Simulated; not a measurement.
# H_i (bond centre, by O) (0) in a 54-atom cell of CaO (Fm-3m), part 2 of 2

Aim: the structure, spin and electronic states of H_i (bond centre, by O) in CaO (Fm-3m) with charge 0. The model is a cell of 54 host atoms with 1 H put in.

Plane-wave PAW DFT, r2SCAN; relaxation and single points of a defect supercell.

So far: Starting point; Geometry, r2SCAN.

### Step 3. Single point on the relaxed structure

Level of this step: plane-wave PAW DFT, r2SCAN; single point of a neutral defect supercell on the structure relaxed with r2SCAN; PAW set soft_1.

The relaxed structure is kept and the sampling changed to a 2×2×2 shifted mesh. This run also reports how far each state near the gap is spread, and the spin density at the nuclei.

The sampling is now a 2×2×2 shifted mesh.

Contents of q0_M1.point/input.yaml:

```yaml
crystal:
  checkpoint: "../q0_M1.relax.run"
  host: checkpoint
basis:
  ecutwfc: 500
  xc_grid: 2
hamiltonian:
  xc: r2scan
  pseudopotentials: { kind: paw, paw: { folder: soft_1 } }
kpoints:
  mp_grid: { grid: [2, 2, 2], shift: [0.5, 0.5, 0.5] }
magnetization:
  spin_polarized: true
  initial_magnetization: 1
  spin_locking: { lock_magnetization: hard }
scf:
  occupations: { method: fermi_dirac, width: 0.01 }
  max_iter: 60
output:
  forces: true
  eigenvalues: true
  charged_corrections:
    epsilon: 3.85
    static_epsilon: 16.67
    defect_position: [0.416667, 0.583333, 0.583333]
  eigenstates: { localisation: true }
  populations: true
  efg: {}
checkpoint:
  read: "../q0_M1.relax.run"
  write: "../q0_M1.point.run"
  compress: false
  write_wavefunctions: false
  write_every: 100000
```

Started as:

```sh
dft run input.yaml --threads 4 --pin off --max-ram 7536MiB --backend cpu --events-out ev --progress --plain --runs-dir out
```

Numbers of over 12 decimals in the logs are rounded to 6 here.

The log of the run:

```text
[...]
crystal.checkpoint: the structure is that of <dir>, a `relax` run, at its step 15: its result, under r2scan at a charge of 0 e; 55 atoms read, 0 with a starting moment; crystal.structure_sha256 for this input is
[...]
Crystal: 55 atoms, lattice volume = 744.345 Å³
Basis set: ecut = 500 eV, 18883 PW (Γ), exchange–correlation on 150×150×150 points (8 copies of the dense FFT grid, shifted against one another)
Bands: 272, of which v1, the nominal top of the filled ones, is band 217 counted from 1 (216 counted from 0)
Symmetry: 1 space group operations
[...]
k-points: 4 of 8 (time reversal used)
[...]
Stability of the state it starts from, as read at its close in the collinear treatment: not read, because the mixer in use, unlike msr1, does not test its closes by its own steps (another_mixer); its run was given moments
Starting moments: Σ|m| = 1 μB on 55 of 55 sites; this step starts from the density that it was given
[...]
SCF iter   8: F=-64653.672929 eV  HF=-64653.672929 eV  |F-HF|=4.42e-9  |Δ(HF+E_count)|=   2.55e-8  Δρ=9.22e-7 (↑9.09e-7 ↓9.22e-7)  dr2=1.92e-8  dr2_τ=3.16e-10  dr2_m=3.05e-10  M=1.000 μB ∫|m|=1.115 μB  ethr=2.31e-11  ⟨swp⟩=17.2  Hψ=11126  notcnv=0
SCF 1 converged in 8 iterations: F = -64653.672929 eV  dr2 = 1.92e-8
[...]
this state was not tested for a lower state beside it, because the mixer in use, unlike msr1, does not test its closes by its own steps (another_mixer; see scf.mixing.algorithm and scf.lower_state_search)
SCF converged after 8 iterations
Magnetization: 1.0000 μB (217.0000 up, 216.0000 down)
Absolute magnetization: 1.1212 μB (∫|ρ↑−ρ↓|, with the PAW one-centre terms)
[...]
Per-site moments (μB) at R_I (Å): [(-2.5445392035090424e-5, 0.987765), (0.000359225, 0.981079), (-2.7944700917823696e-5, 0.987688), [... 52 left out ...]
Free energy (F): -64653.672929 eV
[...]
Internal energy: -64653.672929 eV  (E = F + TS)
E sigma→0 (E₀):  -64653.672929 eV
Fermi energy:    9.255728 (↑ 10.195841, ↓ 8.712179) eV
[...]
--- Forces (eV/Å), atoms counted from 1 ---
  atom   1  Ca    -0.00159080     0.00017288     0.00272275
  atom   2  O      0.00121465     0.00171266    -0.00381632
  [... 13 atoms left out ...]
  atom  16  O      0.00073660    -0.00312159     0.00138220
  [... 11 atoms left out ...]
  atom  28  O     -0.01285888    -0.01125737     0.01434974
  atom  29  Ca     0.00785788     0.00883570     0.00777741
  atom  30  O      0.00928494     0.01128548     0.01112202
  [... 2 atoms left out ...]
  atom  33  Ca    -0.00165809     0.00165363    -0.00228578
  atom  34  O     -0.00037457    -0.00050891     0.00417195
  atom  35  Ca    -0.00686677     0.01260183    -0.00722145
  [... 11 atoms left out ...]
  atom  47  Ca     0.01113762    -0.00551815    -0.00694628
  [... 3 atoms left out ...]
  atom  51  Ca     0.00314115     0.00404978    -0.00131176
  [... 3 atoms left out ...]
  atom  55  H     -0.00094496    -0.00099011    -0.00504762
  max |Σ_I F_I| component: 4.75e-2 eV/Å
--- PAW observables at the nuclei: V_zz in 10²¹ V/m², potentials from the cell's mean, atoms counted from 1 ---
  [... 30 lines on atoms farther from the defect left out ...]
  atom  16  O  V_zz =    -0.079289   η = 0.4486   by run symmetry: allowed
            electrostatic potential = -624.763294 V   contact ρ = 2155.134402 e/Å³   contact ρ_s (e/Å³): all electrons -0.001580, valence -0.000911
  [... 22 lines on atoms farther from the defect left out ...]
  atom  28  O  V_zz =    +1.567331   η = 0.0077   by run symmetry: allowed
[...]
atom  29  Ca V_zz =    -1.027910   η = 0.0219   by run symmetry: allowed
[...]
atom  30  O  V_zz =    +1.619710   η = 0.0031   by run symmetry: allowed
[...]
atom  33  Ca V_zz =    -0.384521   η = 0.1623   by run symmetry: allowed
[...]
atom  34  O  V_zz =    -0.075217   η = 0.4535   by run symmetry: allowed
[...]
atom  35  Ca V_zz =    -1.044162   η = 0.0144   by run symmetry: allowed
[...]
atom  47  Ca V_zz =    -1.042287   η = 0.0238   by run symmetry: allowed
[...]
atom  51  Ca V_zz =    -0.376866   η = 0.1719   by run symmetry: allowed
[...]
atom  55  H  V_zz =    -0.009007   η = 0.5825   by run symmetry: allowed
[...]
--- Band table (eV; the first three rows and the last of 8) ---
[...]
[... further k-points left out ...]
--- Löwdin populations: 55 sites ---
  site symbol       q [e]    m [muB]
     0     Ca      8.3361    -0.0000
     1      O      7.3672     0.0002
  [... 13 atoms left out ...]
    15      O      7.3673     0.0002
  [... 11 atoms left out ...]
    27      O      7.3181     0.1035
    28     Ca      8.3287    -0.0020
    29      O      7.3169     0.1055
  [... 2 atoms left out ...]
    32     Ca      8.3350     0.0002
    33      O      7.3672     0.0002
    34     Ca      8.3285    -0.0020
  [... 11 atoms left out ...]
    46     Ca      8.3286    -0.0020
  [... 3 atoms left out ...]
    50     Ca      8.3350     0.0002
  [... 3 atoms left out ...]
    54      H      1.2766     0.5563
  spilling = 0.018381 (of n_electrons = 433.000000)
```

It took 4.6 min on 4 threads of Arm Neoverse V1, shared host; peak memory 5.3 GiB; 17 min of CPU time.

In the SCF lines HF is the Harris–Foulkes energy and dr2 the Hartree energy of the density residual, in eV; the loop may stop once dr2 is under the threshold and the program's other checks hold. Hψ counts applications of the Hamiltonian.

Under r2SCAN at a 2×2×2 shifted mesh the largest force component on this structure is 0.01 eV/Å.

States next to the filling edge at the first k-point, on the run's own zero (eigenstates.tsv). The participation number counts the atoms that a state is spread over, of 55; bands count from 0.

| spin | band | energy (eV) | occupation | participation | largest share on | share |
| --- | --- | --- | --- | --- | --- | --- |
| down | 210 | 7.050 | 1.00 | 26.5 | O32 | 0.05 |
| down | 211 | 7.059 | 1.00 | 26.8 | O24 | 0.08 |
| down | 212 | 7.060 | 1.00 | 26.8 | O12 | 0.09 |
| down | 213 | 7.204 | 1.00 | 30.8 | O30 | 0.04 |
| down | 214 | 7.359 | 1.00 | 29.8 | O24 | 0.04 |
| down | 215 | 7.359 | 1.00 | 29.8 | O12 | 0.05 |
| down | 216 | 10.059 | 0.00 | 5.1 | H55 | 0.40 |
| down | 217 | 12.137 | 0.00 | 46.6 | Ca9 | 0.03 |
| down | 218 | 12.138 | 0.00 | 46.6 | Ca5 | 0.03 |
| down | 219 | 12.296 | 0.00 | 43.5 | Ca49 | 0.04 |
| down | 220 | 12.602 | 0.00 | 45.7 | Ca25 | 0.03 |
| up | 211 | 7.030 | 1.00 | 25.3 | O48 | 0.07 |
| up | 212 | 7.040 | 1.00 | 25.0 | O32 | 0.06 |
| up | 213 | 7.174 | 1.00 | 29.4 | O4 | 0.05 |
| up | 214 | 7.331 | 1.00 | 29.3 | O4 | 0.04 |
| up | 215 | 7.331 | 1.00 | 29.3 | O4 | 0.04 |
| up | 216 | 8.376 | 1.00 | 6.2 | H55 | 0.29 |
| up | 217 | 12.134 | 0.00 | 46.6 | Ca9 | 0.03 |
| up | 218 | 12.134 | 0.00 | 46.6 | Ca5 | 0.03 |
| up | 219 | 12.260 | 0.00 | 43.9 | Ca49 | 0.04 |
| up | 220 | 12.597 | 0.00 | 45.7 | Ca25 | 0.03 |
| up | 221 | 12.597 | 0.00 | 45.7 | Ca35 | 0.03 |

Under r2SCAN at the first k-point of a 2×2×2 shifted mesh, the highest filled state is spin up, spread over 6 of 55 atoms, and the lowest empty one, 1.68 eV above it, is spin down, spread over 5 of 55 atoms.

Valence electrons by atom (Löwdin), nearest atoms first, with the excess over far atoms of the same element, which can also hold differences between inequivalent host sites (the log counts sites from 0):

| atom | distance from the centre (Å) | electrons | excess |
| --- | --- | --- | --- |
| Ca35 | 1.22 | 8.329 | -0.007 |
| O28 | 1.25 | 7.318 | -0.050 |
| H55 | 1.66 | 1.277 | - |
| Ca47 | 2.68 | 8.329 | -0.007 |
| Ca29 | 2.69 | 8.329 | -0.007 |
| O34 | 2.70 | 7.367 | -0.001 |
| Ca51 | 2.71 | 8.335 | -0.001 |
| O16 | 2.71 | 7.367 | -0.001 |

The largest moments in the atoms' spheres: H55 0.46, O30 0.11, O28 0.10, O12 0.10, O24 0.10, Ca35 0.00 μB.

Isotropic hyperfine couplings from the contact spin densities (Fermi contact term with core polarisation, no dipolar part), the largest:

| atom | isotope | distance from the centre (Å) | contact spin density (e/Å³) | A (MHz) |
| --- | --- | --- | --- | --- |
| H55 | 1H | 1.66 | 1.64 | 1085.7 |
| O30 | 17O | 2.71 | 0.443 | -39.8 |
| O28 | 17O | 1.25 | 0.436 | -39.2 |
| O12 | 17O | 2.72 | 0.436 | -39.1 |
| O24 | 17O | 3.63 | 0.432 | -38.8 |
| Ca47 | 43Ca | 2.68 | -0.0697 | 3.1 |
| Ca25 | 43Ca | 3.60 | -0.0696 | 3.1 |
| Ca29 | 43Ca | 2.69 | -0.0696 | 3.1 |
| Ca35 | 43Ca | 1.22 | -0.0693 | 3.1 |
| Ca7 | 43Ca | 4.93 | 0.0166 | -0.7 |

### Step 4. A twin run

The first relaxation is repeated from another random start, with a change in its input.

Contents of q0_M1.try0/input.yaml:

```yaml
crystal:
  lattice:
    - [0.0, 2.39769239, 2.39769239]
    - [2.39769239, 0.0, 2.39769239]
    - [2.39769239, 2.39769239, 0.0]
  atoms:
    - { symbol: Ca, position: [0.0, 0.0, 0.0] }
    - { symbol: O, position: [0.5, 0.5, 0.5] }
  supercell: [3, 3, 3]
  defects:
    - { interstitial: { symbol: H, position: [0.416667, 0.583333, 0.583333] } }
basis:
  ecutwfc: 500
  xc_grid: 2
hamiltonian:
  xc: r2scan
  pseudopotentials: { kind: paw, paw: { folder: soft_1 } }
kpoints:
  mp_grid: { grid: [1, 1, 1], shift: [0.25, 0.25, 0.25] }
magnetization:
  spin_polarized: true
  initial_magnetization: 1
scf:
  occupations: { method: fermi_dirac, width: 0.01 }
  max_iter: 60
output:
  forces: true
  charged_corrections:
    epsilon: 3.85
    static_epsilon: 16.67
    defect_position: [0.416667, 0.583333, 0.583333]
relax:
  f_tol: 0.02
  max_steps: 40
  random_displacement: { amplitude: 0.05, seed: 9269 }
```

The log of the run:

```text
[...]
Crystal: 55 atoms, lattice volume = 744.345 Å³
Basis set: ecut = 500 eV, 18883 PW (Γ), exchange–correlation on 150×150×150 points (8 copies of the dense FFT grid, shifted against one another)
Bands: 272, of which v1, the nominal top of the filled ones, is band 217 counted from 1 (216 counted from 0)
Symmetry: 1 space group operations
k-points: 1
[...]
Starting moments: Σ|m| = 1 μB on 55 of 55 sites
[...]
SCF iter   1: F=-64616.873083 eV  HF=-64652.227437 eV  |F-HF|=3.54e1  |Δ(HF+E_count)|=         —  Δρ=4.52e-2 (↑4.52e-2 ↓4.44e-2)  dr2=5.25e1  dr2_τ=3.32e-1  dr2_m=9.80e-3  M=1.000 μB ∫|m|=1.005 μB  β_m=1.00  ethr=3.10e-3  ⟨swp⟩=10.0  Hψ=3170  notcnv=0  defer=56
[...]
SCF iter   8: F=-64647.456862 eV  HF=-64647.454598 eV  |F-HF|=2.26e-3  |Δ(HF+E_count)|=   4.15e-3  Δρ=3.58e-4 (↑3.58e-4 ↓3.13e-4)  dr2=4.54e-4  dr2_τ=2.66e-5  dr2_m=5.65e-4  M=1.000 μB ∫|m|=1.068 μB  β_m=1.20  ethr=2.43e-7  ⟨swp⟩=2.5  Hψ=999  notcnv=0  defer=90
[...]
spin-set hold released at iteration 8 (site moments contracting): the magnetisation degrees of freedom join the quasi-Newton model from the next iteration; the mixer history was flushed
SCF iter   9: F=-64647.457119 eV  HF=-64647.457514 eV  |F-HF|=3.95e-4  |Δ(HF+E_count)|=   2.92e-3  Δρ=2.49e-4 (↑2.49e-4 ↓1.50e-4)  dr2=1.60e-3  dr2_τ=1.91e-5  dr2_m=6.24e-5  M=1.000 μB ∫|m|=1.093 μB  β_m=1.20  ethr=1.05e-7  ⟨swp⟩=3.5  Hψ=1306  notcnv=0  defer=90  κ⁻¹=1.0e0(r=1)
[...]
SCF iter  15: F=-64647.457923 eV  HF=-64647.457924 eV  |F-HF|=3.39e-7  |Δ(HF+E_count)|=   1.28e-7  Δρ=8.64e-6 (↑8.64e-6 ↓8.53e-6)  dr2=2.17e-6  dr2_τ=2.60e-8  dr2_m=1.77e-8  M=1.000 μB ∫|m|=1.111 μB  ethr=1.57e-9  ⟨swp⟩=4.0  Hψ=1609  notcnv=0
SCF 1 converged in 15 iterations: F = -64647.457923 eV  dr2 = 2.17e-6
[...]
relax step   1: F+E_penalty+E_count = -64647.45792350 eV  Δ(F+E_penalty+E_count) = +0.000e0 eV  max|allowed force component| = 1.737e1 eV/Å  Δτ_max = 0.0000 Å  (15 SCF iters, dr2 threshold 1.00e-5 eV, accepted)
[...]
relax step   2: F+E_penalty+E_count = -64650.05697544 eV  Δ(F+E_penalty+E_count) = -2.599e0 eV  max|allowed force component| = 1.037e1 eV/Å  Δτ_max = 0.1955 Å  (8 SCF iters, dr2 threshold 1.00e-4 eV, accepted)
[...]
relax step   5: F+E_penalty+E_count = -64652.59837035 eV  Δ(F+E_penalty+E_count) = -1.008e-1 eV  max|allowed force component| = 5.129e-1 eV/Å  Δτ_max = 0.2000 Å  (9 SCF iters, dr2 threshold 1.92e-5 eV, accepted)
[...]
relax step  10: F+E_penalty+E_count = -64653.24663843 eV  Δ(F+E_penalty+E_count) = -2.816e-2 eV  max|allowed force component| = 1.732e-1 eV/Å  Δτ_max = 0.0796 Å  (7 SCF iters, dr2 threshold 1.16e-5 eV, accepted)
[...]
relax step  15: F+E_penalty+E_count = -64653.38084075 eV  Δ(F+E_penalty+E_count) = -3.457e-2 eV  max|allowed force component| = 5.727e-2 eV/Å  Δτ_max = 0.2000 Å  (8 SCF iters, dr2 threshold 1.20e-5 eV, accepted)
[...]
relax step  17: F+E_penalty+E_count = -64653.38667935 eV  Δ(F+E_penalty+E_count) = -2.130e-8 eV  max|allowed force component| = 6.537e-3 eV/Å  Δτ_max = 0.0000 Å  (2 SCF iters, accepted)
NSCF: frozen V_eff on 1 k-points
[...]
SCF 18 converged in 2 iterations: F = -64653.386679 eV  dr2 = 3.20e-8
[...]
SCF converged after 2 iterations
[...]
Magnetization: 1.0000 μB (217.0000 up, 216.0000 down)
Absolute magnetization: 1.1208 μB (∫|ρ↑−ρ↓|, with the PAW one-centre terms)
[...]
Per-site moments (μB) at R_I (Å): [(2.3501107715744613e-5, 0.987642), (7.340910837316129e-5, 0.987687), (0.0014031, 0.974309), [... 52 left out ...]
Free energy (F): -64653.386679 eV
[...]
Internal energy: -64653.386679 eV  (E = F + TS)
E sigma→0 (E₀):  -64653.386679 eV
Fermi energy:    9.215040 eV
[...]
--- Forces (eV/Å), atoms counted from 1 ---
  atom   1  Ca    -0.00204814    -0.00067123     0.00069566
  atom   2  O     -0.00060626    -0.00020941     0.00070928
  [... 9 atoms left out ...]
  atom  12  O     -0.00061264    -0.00172632     0.00243047
  [... 3 atoms left out ...]
  atom  16  O     -0.00020687     0.00075797     0.00108483
  [... 11 atoms left out ...]
  atom  28  O     -0.00026852    -0.00093627    -0.00034877
  atom  29  Ca     0.00182416    -0.00084705     0.00516409
  [... 3 atoms left out ...]
  atom  33  Ca     0.00100919     0.00168871     0.00082191
  atom  34  O     -0.00074156     0.00040962     0.00120807
  atom  35  Ca    -0.00348061    -0.00102481    -0.00022848
  [... 11 atoms left out ...]
  atom  47  Ca    -0.00242287    -0.00212526     0.00088972
  [... 3 atoms left out ...]
  atom  51  Ca    -0.00266781    -0.00012410    -0.00145058
  [... 3 atoms left out ...]
  atom  55  H      0.00608601    -0.00588981    -0.00459237
  max |Σ_I F_I| component: 4.60e-2 eV/Å
--- Band table (eV) ---
[...]
--- The result so far, ahead of a search for a lower minimum behind the relaxation; the run's own can be another ---
--- Relaxed structure (17 steps of the walk, 17 accepted, 0 SCFs on fresh bases) ---
  F+E_penalty+E_count = -64653.38667935 eV   max|allowed force component| = 6.537e-3 eV/Å
  atoms:
    - { symbol: Ca, position: [0.003257, -0.000554, 0.000315] }
    - { symbol: O, position: [0.170105, 0.165973, 0.166835] }
    [... 9 atoms left out ...]
    - { symbol: O, position: [0.167084, 0.496524, 0.842312] }
[...]
- { symbol: O, position: [0.167087, 0.841357, 0.497468] }
[...]
- { symbol: O, position: [0.511954, 0.496491, 0.497378] }
    - { symbol: Ca, position: [0.338123, 0.328308, 0.668402] }
[...]
- { symbol: Ca, position: [0.338123, 0.667460, 0.329299] }
    - { symbol: O, position: [0.503378, 0.832801, 0.500425] }
    - { symbol: Ca, position: [0.337973, 0.667476, 0.668366] }
    [... 11 atoms left out ...]
    - { symbol: Ca, position: [0.670747, 0.332357, 0.666897] }
    [... 3 atoms left out ...]
    - { symbol: Ca, position: [0.670730, 0.666054, 0.333211] }
    [... 3 atoms left out ...]
    - { symbol: H, position: [0.253935, 0.582222, 0.583300] }
    [... 55 atoms left out ...]
```

The job ended after 14 min (4 threads; peak memory 3 GiB; 54 min of CPU time).

The change under test: free moment. Keys that steer the run, such as step limits, occupations and the start, can differ too, as the input shows.

Relaxation path:

| step | energy less that of the first step (eV) | largest force component (eV/Å) |
| --- | --- | --- |
| 1 | 0.0000 | 17.3745 |
| 2 | -2.5991 | 10.3713 |
| 3 | -4.4995 | 2.5683 |
| 4 | -5.0397 | 0.5546 |
| 5 | -5.1404 | 0.5129 |
| 6 | -5.2430 | 0.7324 |
| 7 | -5.4539 | 0.7942 |
| 8 | -5.6906 | 0.3197 |
| 9 | -5.7606 | 0.2675 |
| 10 | -5.7887 | 0.1732 |
| 11 | -5.8155 | 0.1695 |
| 12 | -5.8199 | 0.1809 |
| 13 | -5.8586 | 0.2101 |
| 14 | -5.8884 | 0.1515 |
| 15 | -5.9229 | 0.0573 |
| 16 | -5.9288 | 0.0066 |
| 17 | -5.9288 | 0.0065 |

The atoms that moved most (Å, from the sites as typed, ahead of the random displacement, the mean shift of all atoms taken out):

| atom | dx | dy | dz | length |
| --- | --- | --- | --- | --- |
| H55 | -0.006 | -1.175 | -1.176 | 1.663 |
| O28 | -0.041 | 0.063 | 0.063 | 0.098 |
| O12 | 0.042 | 0.063 | -0.020 | 0.079 |
| O16 | 0.042 | -0.019 | 0.063 | 0.078 |
| Ca35 | 0.021 | 0.041 | 0.041 | 0.062 |
| O10 | -0.042 | -0.020 | -0.020 | 0.051 |
| Ca29 | -0.021 | 0.043 | 0.000 | 0.048 |
| Ca33 | -0.021 | 0.001 | 0.042 | 0.047 |

With the change (free moment) the relaxation ends 0.000 eV above the first, level with it.

From the caveats of place-levels on the r2SCAN run of this state at a 2×2×2 shifted mesh, each cut to its opening words:

- charge 0 (1 μB): its alignment with the host at atomic sites is doubtful: the cell is too small to show whether the defect's potential has decayed: take a larger one
- charge 0 (1 μB): flagged: stability check not made

The relaxation ends 108 meV an atom lower than the displaced start, with a largest force component of 0.0065 eV/Å.

### Step 5. Outcome

```yaml
charge: 0
total_moment: 1.00 μB, locked in the input
energy_gained_in_the_first_finished_relaxation_of_this_state_as_set_up: 6.85 eV, from the start as set up
largest_displacement_from_the_places_given_at_the_start: 1.66 Å
neighbours_of_h55: Ca 2.11, Ca 2.11, Ca 2.11, Ca 2.11, O 2.14, O 2.15, O 2.15, O 2.15 Å
highest_filled_state_at_the_first_k_point: spin up, spread over 6 of 55 atoms
lowest_empty_state_at_the_first_k_point: 1.68 eV above it, spin down, spread over 5 of 55 atoms
largest_moment_in_an_atom_s_sphere: 0.46 μB on H55
largest_contact_hyperfine_coupling: 1086 MHz (1H, H55)
```

At charge 0 the cell relaxes by 6.85 eV from its start (a figure that depends in part on that start) in its first finished relaxation; after the last one (r2SCAN) atoms stand up to 1.66 Å from the places given at the start; at the first k-point the highest filled state is spread over 6 of 55 atoms and the lowest empty one lies 1.68 eV above it. place-levels (r2SCAN) holds charge 0 at 1 μB, and puts (+1/0) at 3.85 eV (no change of the lowest state) and (0/−1) at 1.98 eV (no change of the lowest state) above the valence top, with a gap of 4.20 eV. The energy fell by 6.853 eV from the randomly displaced start; against the sites as typed, H55 ends farthest off, by 1.66 Å, once the mean shift is taken out. H55 ends 1.66 Å from where it was put, so the defect's name tells the start alone. With the change (free moment) the relaxation ends 0.000 eV above the first, level with it. Keep in mind: r2SCAN makes the gap too small and tends to spread out bound carriers.

[Logs are printed without paths, hosts, clocks, repeated set-up lines and the standing remarks that a program may print on its own settings, such as how far it seeks lower states.]

[Hosts, paths, dates, database ids (printed as entryN), source tags and the programs' standing remarks are cut or masked in the printed files.]

[A defect's name tells the site on which it was built; relaxed atoms can leave that site.]

[For some hosts the program warned that the k-mesh of the response run may be too coarse for force constants and the static dielectric constant; such warnings are not shown here.]
